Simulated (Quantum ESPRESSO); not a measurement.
**CrB2: exchange couplings by hand from total energies**

Aim: get Heisenberg couplings of CrB2 from the energies of collinear orders, with pencil and paper, and test them on an order left out of the fit.

Main program and level: Quantum ESPRESSO 7.5; PBE; plane waves with GBRV 1.5 PBE potentials, no spin-orbit coupling.

## (1) The structure

Symmetry: P6/mmm, No. 191, hexagonal system. Conventional cell: a = 2.970 Å, b = 2.970 Å, c = 3.070 Å, α = 90.00°, β = 90.00°, γ = 120.00°. Cr has 12 B at 2.30 Å nearest. Nearest to B lie 3 B at 1.71 Å and 6 Cr at 2.30 Å. Farther neighbours are not listed.

Structure file:

```cif
data_structure
_symmetry_space_group_name_H-M 'P6/mmm'
_symmetry_Int_Tables_number 191
_cell_length_a 2.9700
_cell_length_b 2.9700
_cell_length_c 3.0700
_cell_angle_alpha 90.000
_cell_angle_beta 90.000
_cell_angle_gamma 120.000
_cell_volume 23.45
loop_
_atom_site_label
_atom_site_type_symbol
_atom_site_symmetry_multiplicity
_atom_site_Wyckoff_symbol
_atom_site_fract_x
_atom_site_fract_y
_atom_site_fract_z
_atom_site_occupancy
Cr1 Cr 1 a 0.00000 0.00000 0.00000 1
B1 B 2 d 0.33333 0.66667 0.50000 1
```

The cell comes from the Crystallography Open Database.

## (2) The parallel order

All energies count from this run.

The input, pw.in:

```
&CONTROL
  calculation = 'scf'
  prefix = 'pwscf'
  outdir = './tmp'
  pseudo_dir = './pseudo'
  disk_io = 'nowf'
/
&SYSTEM
  ibrav = 0
  celldm(1) = 8
  nat = 3
  ntyp = 2
  ecutwfc = 40
  ecutrho = 280
  nbnd = 18
  occupations = 'smearing'
  smearing = 'fd'
  degauss = 0.00367493
  nspin = 2
  starting_magnetization(1) = 0.1786
  starting_magnetization(2) = 0
/
&ELECTRONS
  conv_thr = 6d-09
  electron_maxstep = 150
  mixing_beta = 0.3
/
ATOMIC_SPECIES
Cr     51.9961 cr_pbe_v1.5.uspp.F.UPF
B      10.8100 b_pbe_v1.4.uspp.F.UPF
CELL_PARAMETERS alat
   0.7015608237673    0.0000000000000    0.0000000000000
  -0.3507804118837    0.6075694956730    0.0000000000000
   0.0000000000000    0.0000000000000    0.7251824003251
ATOMIC_POSITIONS crystal
Cr      0.0000000000    0.0000000000    0.0000000000
B       0.3333333333    0.6666666667    0.5000000000
B       0.6666666667    0.3333333333    0.5000000000
K_POINTS automatic
12 12 12 0 0 0
```

Command:

```sh
$ OMP_NUM_THREADS=1 mpirun -n 4 pw.x -nk 4 -in pw.in > pw.out
```

The log of the run:

```text
Program PWSCF v.7.5 starts
     [... lines left out ...]
     number of atoms/cell      =            3
     [... lines left out ...]
     number of electrons       =        20.00
     number of Kohn-Sham states=           18
     kinetic-energy cutoff     =      40.0000  Ry
     charge density cutoff     =     280.0000  Ry
     scf convergence threshold =      6.0E-09
     [... lines left out ...]
     24 Sym. Ops., with inversion, found
     [... lines left out ...]
     number of k points=   133  Fermi-Dirac smearing, width (Ry)=  0.0037
     [... lines left out ...]
     iteration # 14     ecut=    40.00 Ry     beta= 0.30
     [... lines left out ...]
     Magnetic moment per site  (integrated on atomic sphere of radius R)
     atom   1 (R=0.224)  charge= 11.8110  magn=  1.2557
     atom   2 (R=0.167)  charge=  1.3352  magn= -0.0153
     atom   3 (R=0.167)  charge=  1.3352  magn= -0.0153
     [... lines left out ...]
     the Fermi energy is    16.4700 ev
!    total energy              =    -188.35576978 Ry
     estimated scf accuracy    <          2.0E-09 Ry
     smearing contrib. (-TS)   =      -0.00128618 Ry
     [... lines left out ...]
     total magnetization       =     1.32 Bohr mag/cell
     absolute magnetization    =     1.43 Bohr mag/cell
     convergence has been achieved in  14 iterations
   JOB DONE.
```

The job ended after 19 s (4 MPI ranks of Intel Xeon Platinum 8259CL at 2.50GHz (Skylake/Cascade Lake), shared host; peak memory 0.32 GiB; 73 s of CPU time).

Spin moment in the atom's sphere by atom:

| atom | spin moment in the atom's sphere (μB) |
| --- | --- |
| Cr1 | 1.26 |
| B2 | -0.02 |
| B3 | -0.02 |

Numbers from this step:

* smearing term TS: 0.01750 eV
* magnetization: 1.319 μB
* absolute magnetization: 1.427 μB
* final state: ferromagnetic

## (3) The orders used for the fit

The other orders were run with the same settings, on meshes that hold the same points. Free energies are divided by the number of Cr atoms; q is in fractions of the reciprocal vectors of the first run's cell.

| order | atoms | mesh | free energy (eV) | eV per Cr | largest moment (μB) |
| --- | --- | --- | --- | --- | --- |
| F + | 3 | 12×12×12 | -2562.7108 | -2562.7108 | 1.26 |
| AF q=(0,1/2,0) +- | 6 | 12×6×12 | -5125.5084 | -2562.7542 | 1.29 |
| AF q=(0,0,1/2) +- | 6 | 12×12×6 | -5125.3806 | -2562.6903 | 1.43 |

## (4) Counting neighbours

With E = −Σ J e_i·e_j over ordered pairs of unit vectors, turning a neighbour from parallel to opposed costs 2J a Cr atom. So an order lies 2 Σ n J over the parallel one, n being the opposed neighbours in each shell.

| shell | distance (Å) | neighbours | opposed in AF q=(0,1/2,0) +- | opposed in AF q=(0,0,1/2) +- | opposed in AF q=(0,1/2,1/2) +- |
| --- | --- | --- | --- | --- | --- |
| J1 | 2.97 | 6 | 4 | 0 | 4 |
| J2 | 3.07 | 2 | 0 | 2 | 2 |
| J3 | 4.27 | 12 | 8 | 12 | 4 |

Only J1 and J2 are kept.

## (5) Solving

```
2 × 4 × J1 = -43.4 meV    (AF q=(0,1/2,0) +-)
2 × 2 × J2 = +20.5 meV    (AF q=(0,0,1/2) +-)
J1 = -5.42 meV
J2 = +5.12 meV
```

## (6) The test

The couplings now give the orders that were left out:

```
2 × 4 × (-5.42) + 2 × 2 × (+5.12) = -22.9 meV    (AF q=(0,1/2,1/2) +-)
```

The runs themselves:

| order | atoms | mesh | free energy (eV) | eV per Cr | largest moment (μB) | over the parallel order (meV) | foretold (meV) |
| --- | --- | --- | --- | --- | --- | --- | --- |
| AF q=(0,1/2,1/2) +- | 6 | 12×6×12 | -5125.4155 | -2562.7078 | 1.43 | +3.0 | -22.9 |

## (7) Summary of results

- J1 (Cr–Cr at 2.97 Å): -5.42 meV
- J2 (Cr–Cr at 3.07 Å): 5.12 meV
- largest miss on the orders left out: 26 meV

**Reading.** The model misses the order left out by 26 meV, 60 % of the largest energy difference, so it fails: these couplings alone don't describe the crystal. The largest moment changes by 12 % between the orders. Shells that were dropped are folded into the couplings or show in the miss.

[Logs and program files are shortened in this print: banners, set-up blocks, solver, clock and traceback lines can be left out without a mark of their own.]

[Logs are printed without paths, hosts, clocks, repeated set-up lines and the standing remarks that a program may print on its own settings, such as how far it seeks lower states.]

[Hosts, paths, dates, database ids (printed as entryN), source tags and the programs' standing remarks are cut or masked in the printed files.]

[Where a cell is said to come from a database of computed structures, the database is the Materials Project.]
